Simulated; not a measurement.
# NbC (Fm-3m): coupling and resistivity by level of theory, part 2 of 4

Each step names its level of theory.

So far. Step 2 (Relaxing cell and atoms): The largest force is now zero by symmetry and the largest stress component 0.0097 GPa. Step 3 (Relaxing tightly for phonons (LDA, PAW)): The largest force is now zero by symmetry and the largest stress component 0.0020 GPa, small enough for phonons.

## (4) Resistivity: LDA at its own relaxed cell

Level of this step: DFT LDA, scalar-relativistic, plane waves, PAW.

The functional sets the lattice constant, the bands and the force constants.

input.yaml

```yaml
crystal:
  lattice:
    - [0.0, 2.2136580082, 2.2136580082]
    - [2.2136580082, 0.0, 2.2136580082]
    - [2.2136580082, 2.2136580082, 0.0]
  atoms:
    - { symbol: Nb, position: [0.0, 0.0, 0.0] }
    - { symbol: C, position: [0.5, 0.5, 0.5] }
kpoints:
  mp_grid: { grid: [16, 16, 16] }
hamiltonian:
  xc: lda
scf:
  occupations: { method: methfessel_paxton, width: 0.2 }
output:
  eigenvalues: true
phonons:
  method: dfpt
  qmesh: [4, 4, 4]
  temperatures: { t_max: 1000, t_step: 50 }
  qpath:
    path:
      - [[0.0, 0.0, 0.0], [0.5, 0.0, 0.5], [0.625, 0.25, 0.625]]
      - [[0.375, 0.375, 0.75], [0.0, 0.0, 0.0], [0.5, 0.5, 0.5], [0.5, 0.25, 0.75], [0.5, 0.0, 0.5]]
    npoints: 10
  electrical_resistivity:
    mesh: [20, 20, 20]
    temperatures: [20.0, 50.0, 80.0, 100.0, 150.0, 200.0, 273.0, 300.0, 400.0, 500.0, 600.0, 800.0]
  superconductivity: { mesh: [20, 20, 20] }
```

Command:

```bash
> dft run input.yaml --threads 4 --pin off --max-ram 20480MiB --backend cpu --events-out ev --progress --plain --runs-dir out
```

Numbers of over 12 decimals in the logs are rounded to 6 here.

The program printed:

```text
[...]
Crystal: 2 atoms, lattice volume = 21.695 Å³
Basis set: ecut = 420 eV, 411 PW (Γ), exchange–correlation on 48×48×48 points (8 copies of the dense FFT grid, shifted against one another)
Bands: 13, of which v1, the nominal top of the filled ones, is band 9 counted from 1 (8 counted from 0)
Symmetry: 48 space group operations
k-points: 145 of 4096
[...]
SCF iter   1: F=—  HF=-4686.840044 eV  |F-HF|=—  |Δ(HF+E_count)|=         —  Δρ=5.94e-3  dr2=1.82e-3  ethr=1.77e-3  ⟨swp⟩=5.1  Hψ=21663  notcnv=0  defer=8
automatic band count: the SCF goes on with 17 bands, as 13 were too few: the levels above may hold too much charge
[...]
SCF iter   2: F=—  HF=-4686.839768 eV  |F-HF|=—  |Δ(HF+E_count)|=   2.76e-4  S|Δr|=    0.00e0  Δρ=3.38e-3  dr2=6.75e-4  ethr=1.07e-5  ⟨swp⟩=1.7  Hψ=3930  notcnv=0  defer=8
[...]
SCF iter   7: F=-4686.839641 eV  HF=-4686.839641 eV  |F-HF|=8.19e-12  |Δ(HF+E_count)|=  2.43e-10  S|Δr|=    0.00e0  Δρ=2.73e-7  dr2=7.46e-12  ethr=1.00e-12  ⟨swp⟩=7.2  Hψ=12603  notcnv=0
SCF 1 converged in 7 iterations: F = -4686.839641 eV  dr2 = 7.46e-12
[...]
phonons: the bands overlap, so this run is a metal and interpolates without the dipole-dipole term. If the crystal is really an insulator or semiconductor, its LO-TO splitting is missing
NSCF: frozen V_eff on 145 k-points
[...]
DFPT response loops at q = (0, 0, 0) (fractional): preconditioner auto → Kerker (q_TF=auto, 2.620 Å⁻¹) (partly filled bands, converged f_vac=0.000); β = 1.00, the filter's whole step (`scf.mixing.beta` (0.50) is not read by the response loops under this deck's `scf.mixing.preconditioner`; to damp them name `kerker` or `kerker_dos`, under which they read `scf.mixing.beta`, and type it under 1.00, their step now; both keys bind the ground state too); Broyden in place of MSR1
[...]
Bands: 17, of which v1, the nominal top of the filled ones, is band 9 counted from 1 (8 counted from 0)
SCF iter   1: F=—  HF=-4686.840044 eV  |F-HF|=—  |Δ(HF+E_count)|=         —  Δρ=5.94e-3  dr2=1.82e-3  ethr=1.77e-3  ⟨swp⟩=5.1  Hψ=12066  notcnv=0  defer=8
[...]
SCF iter   7: F=-4686.839641 eV  HF=-4686.839641 eV  |F-HF|=5.46e-12  |Δ(HF+E_count)|=  2.43e-10  S|Δr|=    0.00e0  Δρ=2.72e-7  dr2=7.48e-12  ethr=1.00e-12  ⟨swp⟩=1.2  Hψ=6358  notcnv=0
SCF 2 converged in 7 iterations: F = -4686.839641 eV  dr2 = 7.48e-12
[...]
SCF converged after 7 iterations
Stability not checked: this state was not tested for a lower state beside it, because cold or Methfessel-Paxton smearing, or corrected tetrahedra, fill the levels in a way that the test cannot read (fill_not_monotonic; see scf.lower_state_search)
Free energy (F): -4686.839641 eV
[...]
Internal energy: -4686.839439 eV  (E = F + TS)
E sigma→0 (E₀):  -4686.839591 eV
Entropy (-TS):   -0.000203 eV (-0.101 meV/atom)
Fermi energy:    19.092311 eV
[...]
--- Band table (eV; the first three rows and the last of 145) ---
  k-point 0: bands = [... 5 lower, 17.7275, 17.7275, 17.7275, 18.8736, 18.8736, 18.8736, 19.4867, 19.4867, ... 4 higher]
  k-point 1: bands = [... 5 lower, 17.2622, 17.5644, 17.5644, 18.2759, 18.2759, 19.1485, 20.4511, 20.4511, ... 4 higher]
  k-point 2: bands = [... 5 lower, 16.3711, 16.7676, 16.7676, 18.3462, 18.3462, 19.5419, 21.7773, 21.7773, ... 4 higher]
  k-point 144: bands = [... 5 lower, 14.3627, 14.6786, 14.6786, 20.6934, 20.6934, 22.5025, 24.5201, 24.8619, ... 4 higher]
--- Phonons (Γ-DFPT): 2 representative perturbations + reference (Σ response iterations 7) ---
  ASR residual: 2.030e-4 → 0.000e0 eV/Å²; symmetrization residual: 4.917e-8 eV/Å²
  ASR residual per site (eV/Å²): 2.03e-4 1.82e-6
  Γ frequencies (cm⁻¹): 0.00 0.00 0.00 554.68 554.68 554.68
--- Phonons (arbitrary-q DFPT): 8 irreducible q on the 4×4×4 mesh ---
  q = [0.0000, 0.0000, 0.0000] (star 1, of the zone-centre solve; hermiticity 8.17e-9, symmetrization 4.86e-14): 0.00 0.00 0.00 554.68 554.68 554.68
  q = [0.0000, 0.0000, 0.2500] (star 8, 2 solved perturbations on 2176 of 4096 k-point pairs; hermiticity 4.65e-9, symmetrization 5.50e-14): 147.06 147.06 225.89 580.56 580.56 631.39
[...]
q = [0.0000, 0.2500, 0.2500] (star 6, 4 solved perturbations in 3616 linear systems a pass and spin channel, the states on 1160 of 4096 k-point pairs; hermiticity 1.36e-8, symmetrization 3.44e-14): 158.60 158.60 209.24 555.40 555.40 639.34
[...]
sum rule: each row above includes the acoustic sum rule's correction from the zone centre's row sums; it moved no ω² by more than (0.77 cm⁻¹)²
  mesh force constants: q→R imaginary residual 3.01e-18; ASR residual 2.030e-4 → 0.000e0 eV/Å²; symmetrization residual 1.243e-14 eV/Å²
  interpolated dispersion: 62 rows × 6 modes
  density of states and harmonic sums: on the 24×24×24 q-mesh, interpolated from the force constants of a 4×4×4 supercell (no non-analytic term)
  largest difference from the sums on the solved wave vectors: F 8.04e-3 eV, S 1.21e-5 and C_V 4.02e-6 eV/K
  zero-point energy: 0.146267 eV/cell   skipped modes (ω ≤ 0): 3   left out of the sums: 3.62e-5 of the cell's modes: C_V's classical limit lies that fraction below 3 k_B per atom; for a crystal, a wire or a layer, F and S can be off by more, and a phonons.interpolated_qmesh denser along its periods is the remedy for the sampling
--- Electrical resistivity: potentials and phonons of a 4×4×4 supercell ---
  scattering by harmonic phonons alone, with no dipole-dipole term; scattering by other electrons, impurities, surfaces and spin disorder is left out, and so is spin–orbit coupling
  the resistivity is that of a variational response, whose dependence on the energy is improved iteratively
  at the Fermi level of each mesh (of a tensor a third of its trace):
           mesh   spin    states/(eV spin)  plasma energy (eV)         λ      λ_tr    ħω_log (meV)
       20×20×20                     0.3518              7.5873    0.7815    1.0078          29.559
       10×10×10                     0.3440              7.4713    0.7365    0.9404          29.685
          5×5×5                     0.3901              7.0367    0.7828    0.9766          30.684
  resistivity on the deck's mesh, µΩ·cm:
     T (K)       trace/3  mesh converged            xx            yy            zz    lowest order   relaxation time
     20.00     4.8141e-4              no     4.8141e-4     4.8141e-4     4.8141e-4       1.9184e-3         8.2816e-4
     50.00     2.1449e-1              no     2.1449e-1     2.1449e-1     2.1449e-1       5.0534e-1         2.2508e-1
     80.00      1.4487e0              no      1.4487e0      1.4487e0      1.4487e0        2.0880e0          1.2354e0
    100.00      2.7272e0              no      2.7272e0      2.7272e0      2.7272e0        3.3890e0          2.1916e0
    150.00      6.2445e0              no      6.2445e0      6.2445e0      6.2445e0        6.8762e0          4.8580e0
    200.00      9.8539e0              no      9.8539e0      9.8539e0      9.8539e0        1.0542e1          7.6975e0
    273.00      1.5241e1              no      1.5241e1      1.5241e1      1.5241e1        1.6039e1          1.2021e1
    300.00      1.7242e1              no      1.7242e1      1.7242e1      1.7242e1        1.8080e1          1.3638e1
    400.00      2.4580e1              no      2.4580e1      2.4580e1      2.4580e1        2.5580e1          1.9586e1
    500.00      3.1765e1              no      3.1765e1      3.1765e1      3.1765e1        3.2952e1          2.5420e1
    600.00      3.8814e1              no      3.8814e1      3.8814e1      3.8814e1        4.0206e1          3.1149e1
    800.00      5.2620e1              no      5.2620e1      5.2620e1      5.2620e1        5.4452e1          4.2386e1
  mean free path at 20 K (of a tensor a third of its trace): 164754 nm by what each carries, 147078 by the Fermi surface alone
  Hall coefficient in a weak field at 20 K (a third of the trace): -9.117e-11 m³/C (as a tensor it moves by 6.9 % between the two finest meshes); by each state's relaxation time: -1.157e-10 m³/C; by a constant relaxation time: -8.541e-11 m³/C
[...]
the resistivity times a path that all electrons share, by the Fermi surface of the deck's mesh alone (a third of the trace): 7.080e-16 Ω·m²
  not converged in the mesh (λ; λ_tr; the resistivity at 20 K by 7.32 %; the resistivity at 50 K by 3.68 %; the resistivity at 80 K by 5.08 %; the resistivity at 100 K by 4.83 %; the resistivity at 150 K by 3.88 %; the resistivity at 200 K by 3.50 %; the resistivity at 273 K by 3.32 %; the resistivity at 300 K by 3.28 %; the resistivity at 400 K by 3.14 %; the resistivity at 500 K by 2.97 %; the resistivity at 600 K  [...]
  vibrations of 64 cells: unjudged by the run; compare a larger repeat
  the changes of the potential over all sites missed a rigid shift's by 0.00 % (the site terms' by 0.02 %)
  at the force constants' own smearing the fine mesh and the k-points of their solves give squared frequencies that differ by 7.0 % of the larger at the most, at (0.25, -0.5, -0.25)
--- Superconductivity: potentials and phonons of a 4×4×4 supercell ---
           mesh         λ    ħω_log (meV)  μ* declared at (meV)
       20×20×20    0.7815          29.559               41.602
       10×10×10    0.7365          29.685               41.491
          5×5×5    0.7828          30.684               42.291
  λ by the species' shares of the modes' patterns: Nb 0.5874, C 0.1940
  with the Fermi level up to 83.0 meV (the hardest mode) off, states and modes as they are: density of states 0.3468 to 0.3613 /eV of one spin and cell, λ 0.7715 to 0.7949
  transition temperature on the deck's mesh (K), isotropic and anisotropic, restricted to the Fermi surface (FSR) and over the full bandwidth (FBW), and the last with the density of states resolved in a narrower window:
        μ*   McMillan   Allen–Dynes      iso. FSR      iso. FBW    aniso. FSR    aniso. FBW  narrow window
      0.08     17.458        18.423        16.862        16.874        17.295        17.268         17.280
      0.10     15.312        16.075        14.423        14.432        14.851        14.825         14.836
      0.12     13.258        13.857        12.188        12.194        12.607        12.584         12.593
      0.13     12.270        12.800        11.148        11.154        11.561        11.541         11.548
      0.14     11.310        11.777        10.160        10.166        10.567        10.549         10.555
      0.16      9.482         9.841         8.343         8.349         8.734         8.721          8.725
      0.20      6.246         6.449         5.337         5.345         5.686         5.682          5.682
  isotope coefficients −∂ln Tc/∂ln M under μ* = 0.13, the force constants as they are, of the isotropic transitions restricted to the Fermi surface and over the full bandwidth: Nb 0.419 and 0.419, C 0.004 and 0.004
  gaps at the Fermi level over the full bandwidth under μ* = 0.1, 3.706 K: 1.855 to 2.685 meV
[...]
not converged in the mesh (λ, the transition temperature): between neighbouring meshes, the two finest first, λ moves by 5.76 % and 6.29 % and the anisotropic transition temperature over the full bandwidth at μ* = 0.13 by 13.73 % and 23.07 %; converged means that the two finest part by at most 2.00 % and 5.00 %
  vibrations of 64 cells: unjudged by the run; compare a larger repeat
[...]
```

Run time: 7.9 min. Hardware: 4 threads of Arm Neoverse V1, shared host; peak memory 3.9 GiB; 31 min of CPU time.

Numbers from this step:

```
zero point energy                                                              : 0.1463 eV/cell
share of imaginary modes in the plain interpolation between solved wavevectors : 0
highest frequency, solved or plainly interpolated                              : 665.1 cm⁻¹
Debye temperature (second moment)                                              : 824 K
resistivity at 300 K                                                           : 17.24 μΩ cm
coupling constant λ                                                            : 0.7815
density of states at the Fermi level                                           : 0.3518 states/eV a spin and cell
log mean phonon energy ħω_log                                                  : 29.56 meV
transport coupling constant λ_tr                                               : 1.008, 1.008, 1.008 (xx, yy, zz)
Drude plasma energy                                                            : 7.587, 7.587, 7.587 eV (xx, yy, zz)
resistivity times mean free path                                               : 7.08, 7.08, 7.08 × 10⁻¹⁶ Ω m² (xx, yy, zz)
second-moment phonon energy ħω₂                                                : 41.60 meV
coupling λ by branch                                                           : 0.252, 0.18, 0.158, 0.0648, 0.057, 0.0691 (branches by rank of frequency)
```

Solved on the 4×4×4 mesh alone; all other wavevectors are interpolated. Phonon branches along the path, in cm⁻¹:

```
    point  branch 1  branch 2  branch 3  branch 4  branch 5  branch 6
        Γ         0         0         0       555       555       555
  halfway       159       159       209       555       555       639
        X       211       211       247       570       570       605
  halfway       209       225       245       574       581       595
        U       193       232       238       573       586       605
jump to K       193       232       238       573       586       605
  halfway       148       176       205       559       596       641
        Γ         0         0         0       555       555       555
  halfway       147       147       226       581       581       631
        L       116       116       157       606       606       665
  halfway       164       189       219       589       591       632
        W       193       231       231       564       564       614
  halfway       210       226       242       568       587       593
        X       211       211       247       570       570       605
```

The phonon branches as a text plot (rows in cm⁻¹):

```
    651 |      **            ****            *********
    624 |    **  ***       **    *         **         ******
    596 |  **       *****************     *  ***********    *****
    568 |*******************   **************           *********
    540 |                   ***
    513 |
    485 |
    457 |
    430 |
    402 |
    374 |
    346 |
    319 |
    291 |
    263 |
    236 |        ***********                **         **********
    208 |    ************* **** **         *  *      ****  ******
    180 |   *   *         ** **** **      *    **  ********
    152 |      *            ******  *       ***  ** ***
    125 |  * **                   **     * *   *****
     97 |   *                       *     *
     69 | **                         *  **
     42 | *                          *  *
     14 |*                            **
         Γ           X  U|K            Γ         L        W     X
```

The Eliashberg function α²F has structure finer than the step of the table below, so its rows give means over 2 meV, whole bins alone (the curve runs from 0.324 to 82.7 meV). Peaks (meV: height): α²F 18.5: 0.637, 26.9: 0.682, 70.4: 0.786, 74.3: 1.33, 76.2: 0.626; α²F tr 18.5: 0.891, 26.9: 0.828, 70.4: 0.722, 74.3: 1.58, 76.2: 0.698.

Table of Eliashberg function α²F by phonon energy; means over each step:

```
phonon energy (meV)      α²F   α²F tr
                  2   2.0e-6        0
                  4   1.6e-4   2.3e-5
                  6   5.8e-4   1.0e-4
                  8  0.00116   2.8e-4
                 10  0.00209   6.9e-4
                 12  0.00357  0.00146
                 14   0.0149   0.0175
                 16    0.125    0.190
                 18    0.436    0.632
                 20    0.524    0.797
                 22    0.516    0.764
                 24    0.458    0.622
                 26    0.518    0.626
                 28    0.565    0.647
                 30    0.153    0.159
                 32  0.00103   4.4e-4
                 34        0        0
                 36        0        0
                 38        0        0
                 40        0        0
                 42        0        0
                 44        0        0
                 46        0        0
                 48        0        0
                 50        0        0
                 52        0        0
                 54        0        0
                 56        0        0
                 58        0        0
                 60        0        0
                 62        0        0
                 64        0        0
                 66        0        0
                 68    0.135    0.111
                 70    0.672    0.598
                 72    0.560    0.533
                 74    0.864    0.980
                 76    0.488    0.566
                 78    0.451    0.525
                 80    0.288    0.353
```

Resistivity, by row:

```
T (K)  ρ_xx (μΩ cm)     ρ_yy     ρ_zz  ρ by Ziman's lowest order, mean  ρ by relaxation times, mean  within 2 % of the coarser mesh
   20       4.81e-4  4.81e-4  4.81e-4                         0.001918                      8.28e-4                              no
   50        0.2145   0.2145   0.2145                           0.5053                       0.2251                              no
   80         1.449    1.449    1.449                            2.088                        1.235                              no
  100         2.727    2.727    2.727                            3.389                        2.192                              no
  150         6.244    6.244    6.244                            6.876                        4.858                              no
  200         9.854    9.854    9.854                            10.54                        7.698                              no
  273         15.24    15.24    15.24                            16.04                        12.02                              no
  300         17.24    17.24    17.24                            18.08                        13.64                              no
  400         24.58    24.58    24.58                            25.58                        19.59                              no
  500         31.77    31.77    31.76                            32.95                        25.42                              no
  600         38.81    38.81    38.81                            40.21                        31.15                              no
  800         52.62    52.62    52.62                            54.45                        42.39                              no
```

Some points of the scattering mesh along the symmetry lines, up to three branches each (those of largest λ), at most 39 rows; the frequencies are those of the scattering step, which can differ from the solved and plainly interpolated ones; single rows converge slowly. Mode couplings:

```
  q1    q2    q3  branch  ħω (meV)     λ_q  half width (meV)
 0.2     0   0.2       1     16.49   0.056            0.0168
 0.2     0   0.2       3     24.67   0.185             0.124
 0.2     0   0.2       6      78.8  0.0793             0.544
0.45     0  0.45       1     25.99   0.063             0.047
0.45     0  0.45       2     25.99   0.063             0.047
0.45     0  0.45       3     30.47  0.0553            0.0567
0.35  0.35   0.7       1      21.9   0.295             0.156
0.35  0.35   0.7       2     26.76   0.299             0.237
0.35  0.35   0.7       6     75.81  0.0982             0.624
 0.1   0.1   0.2       3     20.83   0.084            0.0403
 0.1   0.1   0.2       4     68.99  0.0731             0.385
 0.1   0.1   0.2       5     71.36  0.0949             0.534
 0.1   0.1   0.1       1      8.94  0.0445           0.00393
 0.1   0.1   0.1       4     69.32  0.0484             0.257
 0.1   0.1   0.1       5     69.32  0.0484             0.257
0.35  0.35  0.35       1     19.06   0.175            0.0704
0.35  0.35  0.35       2     19.06   0.175            0.0704
0.35  0.35  0.35       3     30.21   0.194             0.195
 0.5  0.45  0.55       1     15.02   0.665             0.166
 0.5  0.45  0.55       2     17.23    0.42             0.138
 0.5  0.45  0.55       3     21.81   0.979             0.515
 0.5   0.2   0.7       1     25.04   0.287             0.199
 0.5   0.2   0.7       4     70.56  0.0798             0.439
 0.5   0.2   0.7       6     76.26  0.0805             0.517
 0.5     0   0.5       1     26.18  0.0698            0.0529
 0.5     0   0.5       2     26.18  0.0698            0.0529
 0.5     0   0.5       3     30.83  0.0502            0.0528
```

(Part 2 of 4 ends here.)

[Logs are printed without paths, hosts, clocks, repeated set-up lines and the standing remarks that a program may print on its own settings, such as how far it seeks lower states.]

[Hosts, paths, dates, database ids (printed as entryN), source tags and the programs' standing remarks are cut or masked in the printed files.]
